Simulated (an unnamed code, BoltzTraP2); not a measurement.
# SrCl2: deformation potentials from strained cells

Aim: how do the band edges of SrCl2 move and split under small strains? The cell was relaxed beforehand at this level; its volume lies 7.4 % under that of the starting entry.

Main program and level: unnamed code; DFT LDA, scalar-relativistic, plane waves, PAW.

**1. The structure**

It takes space group Fm-3m (No. 225, cubic). The conventional cell has a = 6.799 Å, b = 6.799 Å, c = 6.799 Å, α = 90.00°, β = 90.00°, γ = 90.00°. Nearest to Sr lie 8 Cl at 2.94 Å. Nearest to Cl lie 4 Sr at 2.94 Å. Farther neighbours and most contacts between anions are not listed.

Coordinates:

```cif
data_structure
_symmetry_space_group_name_H-M 'Fm-3m'
_symmetry_Int_Tables_number 225
_cell_length_a 6.7988
_cell_length_b 6.7988
_cell_length_c 6.7988
_cell_angle_alpha 90.000
_cell_angle_beta 90.000
_cell_angle_gamma 90.000
_cell_volume 314.27
loop_
_atom_site_label
_atom_site_type_symbol
_atom_site_symmetry_multiplicity
_atom_site_Wyckoff_symbol
_atom_site_fract_x
_atom_site_fract_y
_atom_site_fract_z
_atom_site_occupancy
Sr1 Sr 4 a 0.00000 0.00000 0.00000 1
Cl1 Cl 8 c 0.25000 0.75000 0.75000 1
```

**2. Tight relaxation**

The runs that follow take small differences, which need a base closer to rest than an ordinary relaxation gives.

The input, input.yaml:

```yaml
crystal:
  lattice:
    - [0.0, 3.3994186939, 3.3994186939]
    - [3.3994186939, 0.0, 3.3994186939]
    - [3.3994186939, 3.3994186939, 0.0]
  atoms:
    - { symbol: Sr, position: [0.0, 0.0, 0.0] }
    - { symbol: Cl, position: [0.25, 0.25, 0.25] }
    - { symbol: Cl, position: [0.75, 0.75, 0.75] }
kpoints:
  mp_grid: { grid: [6, 6, 6] }
hamiltonian:
  xc: lda
scf:
  occupations: { method: fixed }
output:
  forces: true
  stress: true
  eigenvalues: true
relax:
  adjacent_minimum: "off"
  f_tol: 0.001
  max_steps: 60
  cell: { stress_tol: 0.01 }
```

Run with:

```console
dft run input.yaml --threads 2 --pin off --max-ram 5120MiB --backend cpu --events-out ev --progress --plain --runs-dir out
```

Numbers of over 12 decimals in the logs are rounded to 6 here.

Log:

```text
Engine: dft, aarch64-unknown-linux-gnu
Pseudopotentials: kind: paw
Pseudopotential: Sr, paw, valence charge 10, recommended cutoff 420 eV (normal), Sr.paw
Pseudopotential: Cl, paw, valence charge 7, recommended cutoff 420 eV (normal), Cl.paw
Functional definition: SPW92
  exchange = slater_x
  correlation = pw_c
Crystal: 3 atoms, lattice volume = 78.568 Å³
Basis set: ecut = 420 eV, 1471 PW (Γ)
[...]
F+E_penalty+E_count = -5540.09453333 eV   max|allowed force component| = 1.899e-17 eV/Å   (the final SCF, on the basis selected at the relaxed cell)
  cell:  # Å, volume = 78.6200 Å³
    - [0, 3.400173, 3.400173]
    - [3.400173, 0, 3.400173]
    - [3.400173, 3.400173, 0]
  atoms:
    - { symbol: Sr, position: [0, 0, 0] }
    - { symbol: Cl, position: [0.250000, 0.250000, 0.250000] }
    - { symbol: Cl, position: [0.75, 0.75, 0.75] }
[key lines of the parts left out:]
SCF converged after 4 iterations
Free energy (F): -5540.094533 eV
Fermi energy:    3.621742 eV
P = ⅓ Tr σ = -0.0037 GPa (-0.037 kbar)
```

Elapsed: 4.1 s, on 2 threads of Arm Neoverse N1, shared host; peak memory 0.3 GiB; 7.7 s of CPU time.

Little changed from the start: no atom moved by 0.005 Å and no cell edge by 0.1 %.

This step gave:

```yaml
free_energy: -5540.0945 eV
pressure: -0.003666 GPa
energy_per_atom: -1846.6982 eV
volume_per_atom: 26.21 Å³
vbm_k: 0, -0.5, -0.5
cbm_k: 0, -0.5, -0.5
gap_on_the_ground_state_mesh: 5.101 eV
direct_gap_on_the_ground_state_mesh: 5.101 eV
```

**3. Curvature at the band edges**

Central differences along 13 directions give the curvature at each extremum. Two step lengths are used, which the caption names.

The input, input.yaml:

```yaml
crystal:
  lattice:
    - [0.0, 3.4001734413, 3.4001734413]
    - [3.4001734413, 0.0, 3.4001734413]
    - [3.4001734413, 3.4001734413, 0.0]
  atoms:
    - { symbol: Sr, position: [0.0, 0.0, 0.0] }
    - { symbol: Cl, position: [0.25, 0.25, 0.25] }
    - { symbol: Cl, position: [0.75, 0.75, 0.75] }
kpoints:
  mp_grid: { grid: [6, 6, 6] }
hamiltonian:
  xc: lda
scf:
  occupations: { method: gaussian, width: 0.01 }
  n_extra_bands: 9
output:
  eigenvalues: true
  eigenstates:
    kpoints:
      - [0.0, -0.5, -0.5]
      - [0.0, -0.495670765, -0.495670765]
      - [0.004329235, -0.5, -0.495670765]
      - [0.004329235, -0.495670765, -0.5]
      - [0.003061232, -0.496938768, -0.493877537]
      - [-0.003061232, -0.496938768, -0.5]
      - [0.003061232, -0.493877537, -0.496938768]
      - [-0.003061232, -0.5, -0.496938768]
      [... 151 more points cut here ...]
checkpoint:
  read: start.run
  write: ck
  compress: false
  write_wavefunctions: false
  write_every: 100000
```

Log:

```text
[...]
Crystal: 3 atoms, lattice volume = 78.620 Å³
Basis set: ecut = 420 eV, 1471 PW (Γ)
Bands: 21, of which v1, the nominal top of the filled ones, is band 12 counted from 1 (11 counted from 0)
Symmetry: 48 space group operations
[...]
k-points: 16 of 216
[...]
--- Band table (eV; the first three rows and the last of 16) ---
  k-point 0: bands = [... 8 lower, 1.1556, 3.2457, 3.2457, 3.2457, 8.7952, 9.3991, 9.3991, 12.3780, ... 5 higher]
  k-point 1: bands = [... 8 lower, 1.3848, 2.8788, 3.0673, 3.0673, 9.4340, 9.6564, 9.6564, 11.4742, ... 5 higher]
  k-point 2: bands = [... 8 lower, 1.8168, 2.2728, 2.6901, 2.6901, 10.0350, 10.0350, 10.2509, 11.6829, ... 5 higher]
  k-point 15: bands = [... 8 lower, 1.8631, 2.6644, 3.2143, 3.5385, 9.2473, 10.7031, 10.7496, 11.0323, ... 5 higher]
[key lines of the parts left out:]
SCF converged after 2 iterations
Free energy (F): -5540.094533 eV
Fermi energy:    6.172216 eV
```

It took 9.9 s on 2 threads; peak memory 0.36 GiB; 19 s of CPU time.

Numbers from this step:

* gap: 5.101 eV
* least direct gap at the extrema: 5.101 eV

Principal masses from central differences at 0.008 and 0.03 1/Å; none where several bands meet, where no mass tensor could be fitted or where the gap at the point is too small for a parabola. Band extrema:

```
      band  point  k1    k2    k3  valleys in the zone  degeneracy  E - E_VBM (eV)  direct gap there (eV)  m1 (m_e)  m2 (m_e)  m3 (m_e)  DOS mass of one valley (m_e)  conductivity mass (m_e)  non-parabolicity (1/eV)
conduction      X   0  -0.5  -0.5                    3           1           5.101                  5.101     0.594     0.594     0.916                         0.686                    0.673                        -
conduction      Γ   0     0     0                    1           1           5.173                   5.55     0.363     0.363     0.363                         0.363                    0.363                        -
   valence      X   0  -0.5  -0.5                    3           1               0                  5.101     0.382      3.47      3.47                          1.66                     0.94                        -
```

The refined gap is 5.101 eV, within a few meV of the value on the ground-state mesh.

**4. Strained cell: uniform, +0.5 %**

Uniform scaling of the cell gives the volume potentials and the stiffness against it.

The cell differs from the one that the last finished run ended in (a 4.809 → 4.833 Å, b 4.809 → 4.833 Å, c 4.809 → 4.833 Å).

The input, input.yaml:

```yaml
crystal:
  lattice:
    - [0.0, 3.4171743085, 3.4171743085]
    - [3.4171743085, 0.0, 3.4171743085]
    - [3.4171743085, 3.4171743085, 0.0]
  atoms:
    - { symbol: Sr, position: [0.0, 0.0, 0.0] }
    - { symbol: Cl, position: [0.25, 0.25, 0.25] }
    - { symbol: Cl, position: [0.75, 0.75, 0.75] }
kpoints:
  mp_grid: { grid: [6, 6, 6] }
hamiltonian:
  xc: lda
scf:
  occupations: { method: gaussian, width: 0.01 }
  n_extra_bands: 6
output:
  forces: true
  stress: true
  eigenvalues: true
  eigenstates:
    kpoints:
      - [0.0, 0.5, 0.5]
      - [0.5, 0.0, 0.5]
      - [0.5, 0.5, 0.0]
      - [0.0, 0.0, 0.0]
      - [0.0, 0.5, 0.5]
      - [0.5, 0.0, 0.5]
      - [0.5, 0.5, 0.0]
  write_potential: true
  volumetric_format: npy
```

Log:

```text
[...]
Crystal: 3 atoms, lattice volume = 79.805 Å³
Basis set: ecut = 420 eV, 1471 PW (Γ)
Bands: 18, of which v1, the nominal top of the filled ones, is band 12 counted from 1 (11 counted from 0)
Symmetry: 48 space group operations
[...]
k-points: 16 of 216
[...]
k-point 0: bands = [... 8 lower, 1.0582, 3.0969, 3.0969, 3.0969, 8.5823, 9.2580, 9.2580, 12.1998, ... 2 higher]
  k-point 1: bands = [... 8 lower, 1.2790, 2.7364, 2.9232, 2.9232, 9.2171, 9.5061, 9.5061, 11.2949, ... 2 higher]
  k-point 2: bands = [... 8 lower, 1.6952, 2.1424, 2.5534, 2.5534, 9.8740, 9.8740, 10.0692, 11.4525, ... 2 higher]
  k-point 15: bands = [... 8 lower, 1.7396, 2.5302, 3.0708, 3.3859, 9.0965, 10.5109, 10.5725, 10.8383, ... 2 higher]
[key lines of the parts left out:]
SCF converged after 6 iterations
Free energy (F): -5540.092115 eV
Fermi energy:    6.023706 eV
P = ⅓ Tr σ = -0.6413 GPa (-6.413 kbar)
```

Elapsed: 2.2 s, on 2 threads; peak memory 0.3 GiB.

From the run's Fermi level; bands 1 to 12 are filled. Levels at the listed points:

```
 k1   k2   k3  band 10 (eV)  band 11 (eV)  band 12 (eV)  band 13 (eV)  band 14 (eV)  band 15 (eV)
  0  0.5  0.5         -3.02         -3.02        -2.557         2.557          4.43         4.976
0.5    0  0.5         -3.02         -3.02        -2.557         2.557          4.43         4.976
0.5  0.5    0         -3.02         -3.02        -2.557         2.557          4.43         4.976
  0    0    0        -2.927        -2.927        -2.927         2.559         3.234         3.234
  0  0.5  0.5         -3.02         -3.02        -2.557         2.557          4.43         4.976
0.5    0  0.5         -3.02         -3.02        -2.557         2.557          4.43         4.976
0.5  0.5    0         -3.02         -3.02        -2.557         2.557          4.43         4.976
```

The pressure is -0.64 GPa.

The run ends at a pressure of -0.64 GPa.

**5. Strained cell: uniform, -0.5 %**

The opposite sign, so that central differences cancel the even orders.

The cell differs from the one that the last finished run ended in (a 4.833 → 4.785 Å, b 4.833 → 4.785 Å, c 4.833 → 4.785 Å).

input.yaml: that of step 4 with these lines changed.

```diff
@@ -2,5 +2,5 @@
   lattice:
-    - [0.0, 3.4171743085, 3.4171743085]
-    - [3.4171743085, 0.0, 3.4171743085]
-    - [3.4171743085, 3.4171743085, 0.0]
+    - [0.0, 3.3831725741, 3.3831725741]
+    - [3.3831725741, 0.0, 3.3831725741]
+    - [3.3831725741, 3.3831725741, 0.0]
   atoms:
```

Log:

```text
[...]
Crystal: 3 atoms, lattice volume = 77.447 Å³
Basis set: ecut = 420 eV, 1459 PW (Γ)
Bands: 18, of which v1, the nominal top of the filled ones, is band 12 counted from 1 (11 counted from 0)
Symmetry: 48 space group operations
[...]
k-points: 16 of 216
[...]
k-point 0: bands = [... 8 lower, 1.2550, 3.3980, 3.3980, 3.3980, 9.0124, 9.5420, 9.5420, 12.5597, ... 2 higher]
  k-point 1: bands = [... 8 lower, 1.4930, 3.0247, 3.2148, 3.2148, 9.6547, 9.8089, 9.8089, 11.6568, ... 2 higher]
  k-point 2: bands = [... 8 lower, 1.9414, 2.4064, 2.8301, 2.8301, 10.1985, 10.1985, 10.4339, 11.9189, ... 2 higher]
  k-point 15: bands = [... 8 lower, 1.9897, 2.8018, 3.3610, 3.6947, 9.4007, 10.8986, 10.9294, 11.2294, ... 2 higher]
[key lines of the parts left out:]
SCF converged after 6 iterations
Free energy (F): -5540.092081 eV
Fermi energy:    6.323763 eV
P = ⅓ Tr σ = 0.6823 GPa (6.823 kbar)
```

Run time: 2.1 s. Hardware: 2 threads; peak memory 0.29 GiB.

From the run's Fermi level; bands 1 to 12 are filled. Levels at the listed points:

```
 k1   k2   k3  band 10 (eV)  band 11 (eV)  band 12 (eV)  band 13 (eV)  band 14 (eV)  band 15 (eV)
  0  0.5  0.5        -3.033        -3.033        -2.543         2.543         4.521         5.053
0.5    0  0.5        -3.033        -3.033        -2.543         2.543         4.521         5.053
0.5  0.5    0        -3.033        -3.033        -2.543         2.543         4.521         5.053
  0    0    0        -2.926        -2.926        -2.926         2.689         3.218         3.218
  0  0.5  0.5        -3.033        -3.033        -2.543         2.543         4.521         5.053
0.5    0  0.5        -3.033        -3.033        -2.543         2.543         4.521         5.053
0.5  0.5    0        -3.033        -3.033        -2.543         2.543         4.521         5.053
```

The pressure is 0.68 GPa.

The run ends at a pressure of 0.68 GPa.

**6. Strained cell: along z, +0.5 %**

A stretch along z lowers the symmetry: it can split degenerate edges and shift valleys on the z axis against those on x and y.

The cell differs from the one that the last finished run ended in (a 4.785 → 4.821 Å, b 4.785 → 4.821 Å, c 4.785 → 4.809 Å).

input.yaml: that of step 5 with these lines changed.

```diff
@@ -2,5 +2,5 @@
   lattice:
-    - [0.0, 3.3831725741, 3.3831725741]
-    - [3.3831725741, 0.0, 3.3831725741]
-    - [3.3831725741, 3.3831725741, 0.0]
+    - [0.0, 3.4001734413, 3.4171743085]
+    - [3.4001734413, 0.0, 3.4171743085]
+    - [3.4001734413, 3.4001734413, 0.0]
   atoms:
```

Log:

```text
[...]
Crystal: 3 atoms, lattice volume = 79.013 Å³
Basis set: ecut = 420 eV, 1471 PW (Γ)
Bands: 18, of which v1, the nominal top of the filled ones, is band 12 counted from 1 (11 counted from 0)
Symmetry: 16 space group operations
[...]
k-points: 30 of 216
[...]
k-point 0: bands = [... 8 lower, 1.1344, 3.1683, 3.2098, 3.2098, 8.7227, 9.3344, 9.3707, 12.3015, ... 2 higher]
  k-point 1: bands = [... 8 lower, 1.3499, 2.8296, 3.0090, 3.0310, 9.3583, 9.5938, 9.6216, 11.4141, ... 2 higher]
  k-point 2: bands = [... 8 lower, 1.7761, 2.2289, 2.6382, 2.6509, 9.9761, 9.9845, 10.1919, 11.6056, ... 2 higher]
  k-point 29: bands = [... 8 lower, 1.4770, 3.1067, 3.1067, 3.5481, 8.6746, 10.5547, 11.1261, 11.6090, ... 2 higher]
[key lines of the parts left out:]
SCF converged after 6 iterations
Free energy (F): -5540.094027 eV
Fermi energy:    6.127829 eV
P = ⅓ Tr σ = -0.2207 GPa (-2.207 kbar)
```

Wall time 3.6 s (2 threads); peak memory 0.33 GiB.

From the run's Fermi level; bands 1 to 12 are filled. Levels at the listed points:

```
 k1   k2   k3  band 10 (eV)  band 11 (eV)  band 12 (eV)  band 13 (eV)  band 14 (eV)  band 15 (eV)
  0  0.5  0.5        -3.058         -3.01        -2.547         2.547         4.469         4.996
0.5    0  0.5        -3.058         -3.01        -2.547         2.547         4.469         4.996
0.5  0.5    0        -3.021        -3.021         -2.58         2.547         4.427         4.998
  0    0    0        -2.959        -2.918        -2.918         2.595         3.207         3.243
  0  0.5  0.5        -3.058         -3.01        -2.547         2.547         4.469         4.996
0.5    0  0.5        -3.058         -3.01        -2.547         2.547         4.469         4.996
0.5  0.5    0        -3.021        -3.021         -2.58         2.547         4.427         4.998
```

At this level the gap is 5.09 eV on the k-mesh of the self-consistent run, which can miss the band edges.

**7. Strained cell: along z, -0.5 %**

The opposite sign, so that central differences cancel the even orders.

The cell differs from the one that the last finished run ended in (a 4.821 → 4.797 Å, b 4.821 → 4.797 Å, γ 59.8 → 60.2°).

input.yaml: that of step 6 with these lines changed.

```diff
@@ -2,4 +2,4 @@
   lattice:
-    - [0.0, 3.4001734413, 3.4171743085]
-    - [3.4001734413, 0.0, 3.4171743085]
+    - [0.0, 3.4001734413, 3.3831725741]
+    - [3.4001734413, 0.0, 3.3831725741]
     - [3.4001734413, 3.4001734413, 0.0]
```

Log:

```text
[...]
Crystal: 3 atoms, lattice volume = 78.227 Å³
Basis set: ecut = 420 eV, 1471 PW (Γ)
Bands: 18, of which v1, the nominal top of the filled ones, is band 12 counted from 1 (11 counted from 0)
Symmetry: 16 space group operations
[...]
k-points: 30 of 216
[...]
k-point 0: bands = [... 8 lower, 1.1945, 3.2822, 3.2822, 3.3246, 8.8660, 9.4275, 9.4670, 12.4296, ... 2 higher]
  k-point 1: bands = [... 8 lower, 1.4212, 2.9258, 3.1043, 3.1298, 9.5039, 9.6913, 9.7263, 11.5348, ... 2 higher]
  k-point 2: bands = [... 8 lower, 1.8582, 2.3169, 2.7301, 2.7435, 10.0857, 10.0912, 10.3134, 11.7610, ... 2 higher]
  k-point 29: bands = [... 8 lower, 1.5584, 3.1850, 3.1850, 3.6970, 8.7713, 10.7416, 11.2478, 11.7844, ... 2 higher]
[key lines of the parts left out:]
SCF converged after 6 iterations
Free energy (F): -5540.094035 eV
Fermi energy:    6.233607 eV
P = ⅓ Tr σ = 0.2202 GPa (2.202 kbar)
```

Wall time 3.4 s (2 threads); peak memory 0.33 GiB.

From the run's Fermi level; bands 1 to 12 are filled. Levels at the listed points:

```
 k1   k2   k3  band 10 (eV)  band 11 (eV)  band 12 (eV)  band 13 (eV)  band 14 (eV)  band 15 (eV)
  0  0.5  0.5         -3.06        -3.011         -2.57         2.537         4.465         5.017
0.5    0  0.5         -3.06        -3.011         -2.57         2.537         4.465         5.017
0.5  0.5    0        -3.049        -3.049        -2.537         2.538         4.508         5.014
  0    0    0        -2.951        -2.951        -2.909         2.632         3.194         3.233
  0  0.5  0.5         -3.06        -3.011         -2.57         2.537         4.465         5.017
0.5    0  0.5         -3.06        -3.011         -2.57         2.537         4.465         5.017
0.5  0.5    0        -3.049        -3.049        -2.537         2.538         4.508         5.014
```

The run ends at a pressure of 0.22 GPa.

**8. Strained cell: shear along [111], +0.5 %**

A shear along [111] gives the trigonal potential and C44. The ions follow it, since the sublattices can shift against each other.

The cell differs from the one that the last finished run ended in (a 4.797 → 4.833 Å, b 4.797 → 4.833 Å, c 4.809 → 4.833 Å, α 59.9 → 59.3°, β 59.9 → 59.3°, γ 60.2 → 59.3°).

input.yaml, the sections that differ from step 7:

```yaml
crystal:
  lattice:
    - [0.0340017344, 3.4171743085, 3.4171743085]
    - [3.4171743085, 0.0340017344, 3.4171743085]
    - [3.4171743085, 3.4171743085, 0.0340017344]
  atoms:
    - { symbol: Sr, position: [0.0, 0.0, 0.0] }
    - { symbol: Cl, position: [0.25, 0.25, 0.25] }
    - { symbol: Cl, position: [0.75, 0.75, 0.75] }
relax:
  adjacent_minimum: "off"
  f_tol: 0.002
  max_steps: 30
# kpoints, hamiltonian, scf, output: as in step 7
```

Log:

```text
[...]
k-point 31: bands = [... 8 lower, 1.9185, 2.1088, 2.4332, 2.4332, 10.1030, 10.1030, 11.1048, 11.1279, ... 2 higher]
--- Relaxed structure (3 steps of the walk, 3 accepted, 0 SCFs on fresh bases) ---
  F+E_penalty+E_count = -5540.09368601 eV   max|allowed force component| = 3.726e-5 eV/Å
  atoms:
    - { symbol: Sr, position: [0, 0, -1.0597690076892889e-19] }
    - { symbol: Cl, position: [0.249041, 0.249041, 0.249041] }
    - { symbol: Cl, position: [0.750959, 0.750959, 0.750959] }
[key lines of the parts left out:]
SCF converged after 4 iterations
Free energy (F): -5540.093686 eV
Fermi energy:    6.173136 eV
P = ⅓ Tr σ = 0.0019 GPa (0.019 kbar)
```

It took 8 s on 2 threads; peak memory 0.34 GiB; 15 s of CPU time.

From the run's Fermi level; bands 1 to 12 are filled. Levels at the listed points:

```
 k1   k2   k3  band 10 (eV)  band 11 (eV)  band 12 (eV)  band 13 (eV)  band 14 (eV)  band 15 (eV)
  0  0.5  0.5        -3.045         -3.01        -2.551         2.551         4.471         5.016
0.5    0  0.5        -3.045         -3.01        -2.551         2.551         4.471         5.016
0.5  0.5    0        -3.045         -3.01        -2.551         2.551         4.471         5.016
  0    0    0        -2.935        -2.935        -2.911         2.623         3.227         3.227
  0  0.5  0.5        -3.045         -3.01        -2.551         2.551         4.471         5.016
0.5    0  0.5        -3.045         -3.01        -2.551         2.551         4.471         5.016
0.5  0.5    0        -3.045         -3.01        -2.551         2.551         4.471         5.016
```

The relaxation ends 0.2 meV an atom lower, with a largest force component of 3.7e-5 eV/Å.

(Part 1 of 2 ends here.)

[Launcher and loader lines and one remark on files are left out of these logs.]

[Logs are printed without paths, hosts, clocks, repeated set-up lines and the standing remarks that a program may print on its own settings, such as how far it seeks lower states.]

[Hosts, paths, dates, database ids (printed as entryN), source tags and the programs' standing remarks are cut or masked in the printed files.]
